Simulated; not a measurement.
**GaS (P6_3/mmc): a band-gap study from PBE to G0W0 at the band limit**

The study climbs from cheap functionals to G0W0 on GaS (P6_3/mmc) and then asks what each convergence step is worth.

Calculated with an electronic-structure code; density functionals, hybrids, G0W0, plane waves, PAW.

**What was measured.**

- Gap 3.05 eV: direct gap; 77 K; bulk crystal (earlier work) (quoted in “Vapor-liquid-solid growth of highly-mismatched semiconductor nanowires with high-fidelity van der Waals layer stacking”, 2022, arxiv:2211.03366).

- Gap 2.52 eV: optical gap from photocurrent edge; photoconductivity spectroscopy; bulk crystal (thick flake, 300-350 nm, on Au electrodes) (“Growth and Liquid-Phase Exfoliation of GaSe1−xSx Crystals”, 2022, pmc:9605154).

- Gap 2.58 eV: indirect gap from Tauc plot; optical absorption, Tauc plot; 300 K; bulk crystal (layered crystal grown by chemical vapour transport with I2) (“Photoelectric Properties of GaS1−xSex (0 ≤ x ≤ 1) Layered Crystals”, 2024, pmc:11054839).

Report form: the programs' logs are mostly left out.

In doubt: masses and optical values from hybrid runs of this build are listed as unsure (step 13), which bears on the screening that GW takes from such a start.

**1. The structure**

Symmetry: P6_3/mmc, No. 194, hexagonal system. The conventional cell has a = 3.585 Å, b = 3.585 Å, c = 15.500 Å, α = 90.00°, β = 90.00°, γ = 120.00°. Ga has 3 S at 2.34 Å and 1 Ga at 2.48 Å nearest. S has 3 Ga at 2.34 Å nearest. Farther neighbours and most contacts between anions are not listed.

The cell and positions come from the Crystallography Open Database and are kept as given unless a step says otherwise. The default PAW set here is soft_2. Its files were made with PBE.

**2. PBE bands**

The cheap functional maps the bands first; the places of the edges decide which points the dearer methods must see.

This step: DFT, PBE, plane waves, PAW.

input.yaml

```yaml
crystal:
  lattice:
    - [3.585, 0.0, 0.0]
    - [-1.7925, 3.1047010726, 0.0]
    - [0.0, 0.0, 15.5]
  atoms:
    - { symbol: Ga, position: [0.3333333333, 0.6666666667, 0.17] }
    - { symbol: Ga, position: [0.6666666667, 0.3333333333, 0.67] }
    - { symbol: Ga, position: [0.3333333333, 0.6666666667, 0.33] }
    - { symbol: Ga, position: [0.6666666667, 0.3333333333, 0.83] }
    - { symbol: S, position: [0.3333333333, 0.6666666667, 0.6] }
    - { symbol: S, position: [0.6666666667, 0.3333333333, 0.1] }
    - { symbol: S, position: [0.3333333333, 0.6666666667, 0.9] }
    - { symbol: S, position: [0.6666666667, 0.3333333333, 0.4] }
kpoints:
  mp_grid: { grid: [12, 12, 2] }
  band_path:
    path:
      - [[0.0, 0.0, 0.0], [0.5, 0.0, 0.0], [0.33333333, 0.33333333, 0.0], [0.0, 0.0, 0.0], [0.0, 0.0, 0.5], [0.5, 0.0, 0.5], [0.33333333, 0.33333333, 0.5], [0.0, 0.0, 0.5]]
      - [[0.5, 0.0, 0.5], [0.5, 0.0, 0.0]]
      - [[0.33333333, 0.33333333, 0.5], [0.33333333, 0.33333333, 0.0]]
    npoints: 10
hamiltonian:
  xc: pbe
scf:
  occupations: { method: fermi_dirac, width: 0.02 }
  n_extra_bands: 6
output:
  eigenvalues: true
  write_density: true
  write_potential: true
  elf: true
  volumetric_format: npy
```

On the command line:

```bash
$ dft run input.yaml --threads 3 --pin off --max-ram 64512MiB --backend cuda --events-out ev --progress --plain --runs-dir out --devices 1 --max-vram 24GiB  # rebuilt from the run's record
```

Wall time 7.8 s (1 × NVIDIA H100 80GB HBM3 (shared by 3 runs) with 3 threads of AMD EPYC 7R13 (Zen 3), shared host); peak memory 1.1 GiB.

Numbers from this step:

| Property | Result |
| --- | --- |
| filled bands | 38 |
| gap | 1.577 eV |
| valence top at | Γ |
| conduction bottom at | M |
| least direct gap | 1.644 eV |

The gap is indirect, with the least direct gap 0.07 eV higher.

The electronic bands at the labelled points (eV, zero at the top of the highest nominally filled band):

```csv
point,band 35,band 36,band 37,band 38,band 39,band 40,band 41,band 42
Γ,-1.45,-1.43,-1.43,0.00,1.64,2.34,2.84,3.05
halfway,-2.23,-2.07,-1.00,-0.59,2.36,2.76,2.78,2.88
M,-2.58,-2.37,-2.19,-1.64,1.58,1.68,2.06,2.36
halfway,-2.69,-2.25,-2.15,-1.63,2.26,2.27,2.47,3.08
K,-2.37,-2.37,-1.95,-1.95,1.77,2.30,3.17,3.17
halfway,-2.66,-2.32,-0.95,-0.77,2.95,3.12,3.20,3.35
Γ,-1.45,-1.43,-1.43,0.00,1.64,2.34,2.84,3.05
halfway,-1.43,-1.43,-1.22,-0.23,1.80,2.28,2.86,3.01
A,-1.46,-1.46,-0.73,-0.73,2.08,2.08,2.93,2.93
halfway,-2.12,-2.12,-0.74,-0.74,2.51,2.51,2.85,2.85
L,-2.58,-2.58,-1.91,-1.91,1.78,1.78,2.04,2.04
halfway,-2.44,-2.44,-1.84,-1.84,2.27,2.27,2.74,2.74
H,-2.55,-2.55,-1.83,-1.83,2.00,2.00,3.06,3.06
halfway,-2.71,-2.71,-0.82,-0.82,3.06,3.06,3.25,3.25
A,-1.46,-1.46,-0.73,-0.73,2.08,2.08,2.93,2.93
jump to L,-2.58,-2.58,-1.91,-1.91,1.78,1.78,2.04,2.04
halfway,-2.60,-2.43,-2.11,-1.72,1.62,1.80,1.98,2.27
M,-2.58,-2.37,-2.19,-1.64,1.58,1.68,2.06,2.36
jump to H,-2.55,-2.55,-1.83,-1.83,2.00,2.00,3.06,3.06
halfway,-2.46,-2.46,-1.89,-1.89,1.83,2.20,3.11,3.11
K,-2.37,-2.37,-1.95,-1.95,1.77,2.30,3.17,3.17
```

Valence density in the ac plane at fractional y = 0.333, with atoms of Ga and S within 0.2 Å of it. It is the smooth field of the valence electrons, not physical close to the nuclei.

Ten steps, logarithmic in the rise over the least value, from '0' (0 e/Å³) to '9' (29 e/Å³), each cell a mean:
```
00000000000000
01111000000000
11111111122111
11111124798531
00000114788521
00000011222110
00000012233210
00000125899631
11111113676421
11111111111111
00100000000000
00000000000000
00000001111100
00000122333321
10001123212332
11111112222221
00100000000000
00000000000000
00000000000000
01110011111110
11111122323221
10001123212332
00000112233221
00000000010000
```
Columns run along a (3.6 Å), rows up along c (15.5 Å). Atoms in or near the plane, at fractional coordinates: Ga at (0.67, 0.67), Ga at (0.67, 0.83), S at (0.67, 0.10), S at (0.67, 0.40).

Electrostatic potential energy in the ac plane at fractional y = 0.333, with atoms of Ga and S within 0.2 Å of it. With pseudopotentials it is smooth inside the atoms' cores, unlike the true potential.

Ten even steps from '0' (-29 eV) to '9' (11 eV), each cell a mean:
```
99999999999999
98889999999999
88888887655678
88988753333346
89998853333347
99999987666788
99999886555678
89998753333346
88888864333357
88888888777888
99999999999999
99999999999999
99999999888899
99999873111258
88888850010027
87778886444578
88778899999999
99999999999999
98889999999999
87778889888998
88888874211368
89999850010027
99999985323478
99999999999999
```
Columns run along a (3.6 Å; values clipped at the 3rd and 97th percentile), rows up along c (15.5 Å). Atoms in or near the plane, at fractional coordinates: Ga at (0.67, 0.67), Ga at (0.67, 0.83), S at (0.67, 0.10), S at (0.67, 0.40).

**3. LDA**

A second semilocal functional shows how much of the gap hangs on that choice alone.

This step: DFT, LDA, plane waves, PAW.

input.yaml

```yaml
crystal:
  lattice:
    - [3.585, 0.0, 0.0]
    - [-1.7925, 3.1047010726, 0.0]
    - [0.0, 0.0, 15.5]
  atoms:
    - { symbol: Ga, position: [0.3333333333, 0.6666666667, 0.17] }
    - { symbol: Ga, position: [0.6666666667, 0.3333333333, 0.67] }
    - { symbol: Ga, position: [0.3333333333, 0.6666666667, 0.33] }
    - { symbol: Ga, position: [0.6666666667, 0.3333333333, 0.83] }
    - { symbol: S, position: [0.3333333333, 0.6666666667, 0.6] }
    - { symbol: S, position: [0.6666666667, 0.3333333333, 0.1] }
    - { symbol: S, position: [0.3333333333, 0.6666666667, 0.9] }
    - { symbol: S, position: [0.6666666667, 0.3333333333, 0.4] }
kpoints:
  mp_grid: { grid: [12, 12, 2] }
  band_path:
    path:
      - [0.0, 0.0, 0.0]
      - [0.5, 0.0, 0.0]
      - [0.33333333, 0.33333333, 0.0]
      - [0.0, 0.0, 0.5]
      - [0.5, 0.0, 0.5]
      - [0.33333333, 0.33333333, 0.5]
    npoints: 1
hamiltonian:
  xc: lda
scf:
  occupations: { method: fixed }
  n_extra_bands: 6
output:
  eigenvalues: true
```

Wall time 10 s (1 × NVIDIA H100 80GB HBM3 (shared by 3 runs) with 3 threads); peak memory 0.96 GiB.

This step gave:

```yaml
gap: 1.401 eV
valence_top_at: Γ
conduction_bottom_at: Γ
least_direct_gap: 1.401 eV
```

The gap stands −0.18 eV against PBE, and the conduction bottom moves to Γ.

**4. PBEsol**

This step: DFT, PBEsol, plane waves, PAW.

Changes to input.yaml since step 3:

```diff
@@ -26,3 +26,3 @@
 hamiltonian:
-  xc: lda
+  xc: pbesol
 scf:
```

Wall time 8.8 s (1 × NVIDIA H100 80GB HBM3 (shared by 3 runs) with 3 threads); peak memory 0.96 GiB.

This step gave:

```
gap                  : 1.463 eV
valence top at       : Γ
conduction bottom at : M
least direct gap     : 1.536 eV
```

The gap stands −0.11 eV against PBE.

**5. PBE+SOC**

Spin-orbit coupling can split or shift the edges; a non-collinear run measures by how much.

This step: DFT, PBE with spin-orbit coupling, plane waves, PAW.

Changes to input.yaml since step 4:

```diff
@@ -26,6 +26,9 @@
 hamiltonian:
-  xc: pbesol
+  xc: pbe
 scf:
   occupations: { method: fixed }
-  n_extra_bands: 6
+  n_extra_bands: 12
+magnetization:
+  noncollinear: true
+  spin_orbit: true
 output:
```

The job ended after 8.9 s (1 × NVIDIA H100 80GB HBM3 (shared by 3 runs) with 3 threads; peak memory 1.1 GiB; 19 s of CPU time).

This step gave:

- gap: 1.575 eV
- valence top at: Γ
- conduction bottom at: M
- least direct gap: 1.643 eV

The gap is that of PBE.

**6. HSE06**

HSE06 mixes in a quarter of exact exchange at short range. Exchange couples all pairs of k points, which makes a full band path dear, so levels are read on the mesh and at chosen points.

This step: DFT, HSE06, plane waves, PAW.

Changes to input.yaml since step 5:

```diff
@@ -15,3 +15,3 @@
 kpoints:
-  mp_grid: { grid: [12, 12, 2] }
+  mp_grid: { grid: [6, 6, 2] }
   band_path:
@@ -26,9 +26,6 @@
 hamiltonian:
-  xc: pbe
+  xc: hse06
 scf:
   occupations: { method: fixed }
-  n_extra_bands: 12
-magnetization:
-  noncollinear: true
-  spin_orbit: true
+  n_extra_bands: 6
 output:
```

The job ended after 30 s (1 × NVIDIA H100 80GB HBM3 (shared by 3 runs) with 3 threads; peak memory 1.7 GiB).

This step gave:

```yaml
gap: 2.275 eV
valence_top_at: Γ
conduction_bottom_at: M
least_direct_gap: 2.634 eV
```

The gap stands +0.70 eV against PBE.

**7. PBE0**

PBE0 keeps its quarter of exact exchange at all distances, which suits crystals with ε∞ near 4 best.

This step: DFT, PBE0, plane waves, PAW.

Changes to input.yaml since step 6:

```diff
@@ -26,3 +26,3 @@
 hamiltonian:
-  xc: hse06
+  xc: pbe0
 scf:
@@ -32 +32,5 @@
   eigenvalues: true
+  write_density: true
+  write_potential: true
+  elf: true
+  volumetric_format: npy
```

The job ended after 26 s (1 × NVIDIA H100 80GB HBM3 (shared by 3 runs) with 3 threads; peak memory 1.7 GiB; 57 s of CPU time).

Numbers from this step:

```yaml
gap: 2.962 eV
valence_top_at: Γ
conduction_bottom_at: M
least_direct_gap: 3.299 eV
```

The gap stands +1.39 eV against PBE.

**8. DDH-PBE0**

Here the share of exact exchange is set once to one over ε∞ of the semilocal ground state, the screening that GW applies at long range.

This step: DFT, dielectric-dependent PBE0 (fraction 1/eps_inf of PBE), plane waves, PAW.

Changes to input.yaml since step 7:

```diff
@@ -14,2 +14,3 @@
     - { symbol: S, position: [0.6666666667, 0.3333333333, 0.4] }
+  host: atoms
 kpoints:
@@ -26,3 +27,6 @@
 hamiltonian:
-  xc: pbe0
+  xc:
+    exchange: pbe
+    correlation: pbe
+    exx: { coeff: inverse_dielectric }
 scf:
```

It took 66 s on 1 × NVIDIA H100 80GB HBM3 (shared by 3 runs) with 3 threads; peak memory 2.6 GiB.

This step gave:

| Quantity | Value |
| --- | --- |
| gap | 2.418 eV |
| valence top at | Γ |
| conduction bottom at | M |
| least direct gap | 2.643 eV |
| exact-exchange fraction | 0.1540 |

The gap stands +0.84 eV against PBE; the share of exchange is 0.154, one over an ε∞ of 6.5.

**9. Dielectric tensor**

The response to a uniform field gives ε∞, a yardstick for the screening that GW builds on its mesh.

This step: dielectric response by perturbation theory, PBE, plane waves, PAW.

input.yaml

```yaml
crystal:
  lattice:
    - [3.585, 0.0, 0.0]
    - [-1.7925, 3.1047010726, 0.0]
    - [0.0, 0.0, 15.5]
  atoms:
    - { symbol: Ga, position: [0.3333333333, 0.6666666667, 0.17] }
    - { symbol: Ga, position: [0.6666666667, 0.3333333333, 0.67] }
    - { symbol: Ga, position: [0.3333333333, 0.6666666667, 0.33] }
    - { symbol: Ga, position: [0.6666666667, 0.3333333333, 0.83] }
    - { symbol: S, position: [0.3333333333, 0.6666666667, 0.6] }
    - { symbol: S, position: [0.6666666667, 0.3333333333, 0.1] }
    - { symbol: S, position: [0.3333333333, 0.6666666667, 0.9] }
    - { symbol: S, position: [0.6666666667, 0.3333333333, 0.4] }
kpoints:
  mp_grid: { grid: [6, 6, 2] }
hamiltonian:
  xc: pbe
scf:
  occupations: { method: fixed }
dielectric: {}
```

Run time: 68 s. Hardware: 1 × NVIDIA H100 80GB HBM3 (shared by 3 runs) with 3 threads; peak memory 4.7 GiB.

This step gave:

```
stated error of ε∞ : 0.045
```

One over ε∞ averages 0.16, under the quarter of exact exchange in PBE0, which by this rule of thumb may open the gap too far.

High-frequency dielectric tensor:

```
6.98 0.00 0.00
0.00 6.98 0.00
0.00 0.00 5.54
```

**10. G0W0, 6×6×2 mesh, 210 empty bands, screening to 66 eV**

Now the one-shot GW correction: screening in the RPA, then the self-energy of the levels asked for.

This step: G0W0 on PBE, plane waves, PAW.

Changes to input.yaml since step 9:

```diff
@@ -20,2 +20,7 @@
   occupations: { method: fixed }
-dielectric: {}
+gw:
+  n_empty_bands: 210
+  ecut_chi: 66
+  qp_bands: [v2, c2]
+  qp_kpoints: band_edges
+  screening: { model: contour_deformation }
```

Elapsed: 16 s, on 1 × NVIDIA H100 80GB HBM3 (shared by 3 runs) with 3 threads; peak memory 1.4 GiB; 27 s of CPU time.

Numbers from this step:

| Item | Value |
| --- | --- |
| bands summed | 248 |
| RPA ε∞ on this mesh (eigenvalues) | 5.330, 6.858, 6.858 |
| plane waves in the screening matrix | 219 |
| G0W0 gap on the mesh | 2.243 eV |
| k of the valence top | 0, 0, 0 |
| k of the conduction bottom | 0, -0.5, 0 |
| starting gap on the mesh | 1.576 eV |
| least direct G0W0 gap on the computed points | 2.736 eV |

The gap on the mesh goes from 1.58 eV to 2.24 eV, a correction of +0.67 eV. Between the two edge states, bare exchange in place of the xc potential would open the gap by 5.72 eV, and correlation takes back 5.06 eV.

**11. G0W0, 6×6×2 mesh, 594 empty bands, screening to 132 eV**

Bands and screening cutoff are moved together, since each hides the error of the other.

Changes to input.yaml since step 10:

```diff
@@ -21,4 +21,4 @@
 gw:
-  n_empty_bands: 210
-  ecut_chi: 66
+  n_empty_bands: 594
+  ecut_chi: 132
   qp_bands: [v2, c2]
```

Wall time 39 s (1 × NVIDIA H100 80GB HBM3 (shared by 3 runs) with 3 threads); peak memory 2.5 GiB; 62 s of CPU time.

This step gave:

| Property | Result |
| --- | --- |
| bands summed | 632 |
| RPA ε∞ on this mesh (eigenvalues) | 5.327, 6.817, 6.817 |
| plane waves in the screening matrix | 611 |
| G0W0 gap on the mesh | 2.393 eV |
| k of the valence top | 0, 0, 0 |
| k of the conduction bottom | 0, -0.5, 0 |
| starting gap on the mesh | 1.576 eV |
| least direct G0W0 gap on the computed points | 2.723 eV |

Against the run with 6×6×2 mesh, 210 empty bands, screening to 66 eV, the gap moves by +0.15 eV.

**12. G0W0, 6×6×2 mesh, 1278 empty bands, screening to 220 eV**

Changes to input.yaml since step 11:

```diff
@@ -21,4 +21,4 @@
 gw:
-  n_empty_bands: 594
-  ecut_chi: 132
+  n_empty_bands: 1278
+  ecut_chi: 220.0
   qp_bands: [v2, c2]
```

Elapsed: 85 s, on 1 × NVIDIA H100 80GB HBM3 (shared by 3 runs) with 3 threads; peak memory 5.7 GiB.

Numbers from this step:

* bands summed: 1316
* RPA ε∞ on this mesh (eigenvalues): 5.329, 6.815, 6.815
* plane waves in the screening matrix: 1327
* q-points in the mesh: 72
* G0W0 gap on the mesh: 2.458 eV
* k of the valence top: 0, 0, 0
* k of the conduction bottom: 0, -0.5, 0
* starting gap on the mesh: 1.576 eV
* Z at the valence top: 0.7639
* Z at the conduction bottom: 0.7940
* least direct G0W0 gap on the computed points: 2.663 eV

Against the run with 6×6×2 mesh, 594 empty bands, screening to 132 eV, the gap moves by +0.07 eV.

Limits: finite bands, cutoff and mesh; no spin-orbit coupling. v1 is the top filled band, c1 the lowest empty one. The levels before and after the correction (eV, zero at the valence-band top of each column):

```csv
,conduction bottom,valence top
Kohn-Sham,1.58,0.00
G0W0,2.46,0.00
```

```csv
,level,occupation,energy (eV)
Kohn-Sham,Γ v2,2,-1.425
Kohn-Sham,Γ v1,2,0.000
Kohn-Sham,Γ c1,0,1.643
Kohn-Sham,Γ c2,0,2.342
Kohn-Sham,(0 -0.5 0) v2,2,-2.191
Kohn-Sham,(0 -0.5 0) v1,2,-1.637
Kohn-Sham,(0 -0.5 0) c1,0,1.576
Kohn-Sham,(0 -0.5 0) c2,0,1.680
G0W0,Γ v2,2,-1.444
G0W0,Γ v1,2,0.000
G0W0,Γ c1,0,2.663
G0W0,Γ c2,0,3.427
G0W0,(0 -0.5 0) v2,2,-2.288
G0W0,(0 -0.5 0) v1,2,-1.726
G0W0,(0 -0.5 0) c1,0,2.458
G0W0,(0 -0.5 0) c2,0,2.709
```

The parts of the quasiparticle energy at the two band edges (eV; QP = start + Σx + Σc − Vxc):

```csv
run,edge,start,Σx,Σc,Vxc,Z,QP
248 bands,valence top,6.35,-17.55,1.68,-15.52,0.77,6.01
248 bands,conduction bottom,7.93,-8.09,-3.38,-11.79,0.80,8.25
632 bands,valence top,6.35,-17.55,1.35,-15.52,0.76,5.67
632 bands,conduction bottom,7.93,-8.09,-3.56,-11.79,0.79,8.07
1316 bands,valence top,6.35,-17.55,1.19,-15.52,0.76,5.52
1316 bands,conduction bottom,7.93,-8.09,-3.65,-11.79,0.79,7.98
```

**13. G0W0@HSE06, 6×6×2 mesh, 1278 empty bands, screening to 220 eV**

One-shot GW remembers its start. Another functional's orbitals and levels show by how much.

This step: G0W0 on HSE06, plane waves, PAW.

Changes to input.yaml since step 12:

```diff
@@ -17,3 +17,3 @@
 hamiltonian:
-  xc: pbe
+  xc: hse06
 scf:
```

The job ended after 6.4 min (1 × NVIDIA H100 80GB HBM3 (shared by 3 runs) with 3 threads; peak memory 6.3 GiB).

Numbers from this step:

```yaml
bands_summed: 1316
rpa_eps_infinity_on_this_mesh_eigenvalues: 4.344, 5.443, 5.443
plane_waves_in_the_screening_matrix: 1327
g0w0_gap_on_the_mesh: 2.802 eV
k_of_the_valence_top: 0, 0, 0
k_of_the_conduction_bottom: 0, -0.5, 0
starting_gap_on_the_mesh: 2.275 eV
least_direct_g0w0_gap_on_the_computed_points: 3.140 eV
```

Against the run with 6×6×2 mesh, 1278 empty bands, screening to 220 eV on PBE, the gap moves by +0.34 eV, while the start moved by +0.70 eV.

(Continued in part 2 of 2.)

[Paths, hosts, dates, memory and timing lines, banners, echoed tables and standing remarks are left out of the program output.]

[Logs are printed without paths, hosts, clocks, repeated set-up lines and the standing remarks that a program may print on its own settings, such as how far it seeks lower states.]

[Runs of the session that timed out or met a known fault of the program may be left out.]

[Cells called generated may have been cut or substituted from an entry of the Crystallography Open Database or the Materials Project.]

[Hosts, paths, dates, database ids (printed as entryN), source tags and the programs' standing remarks are cut or masked in the printed files.]
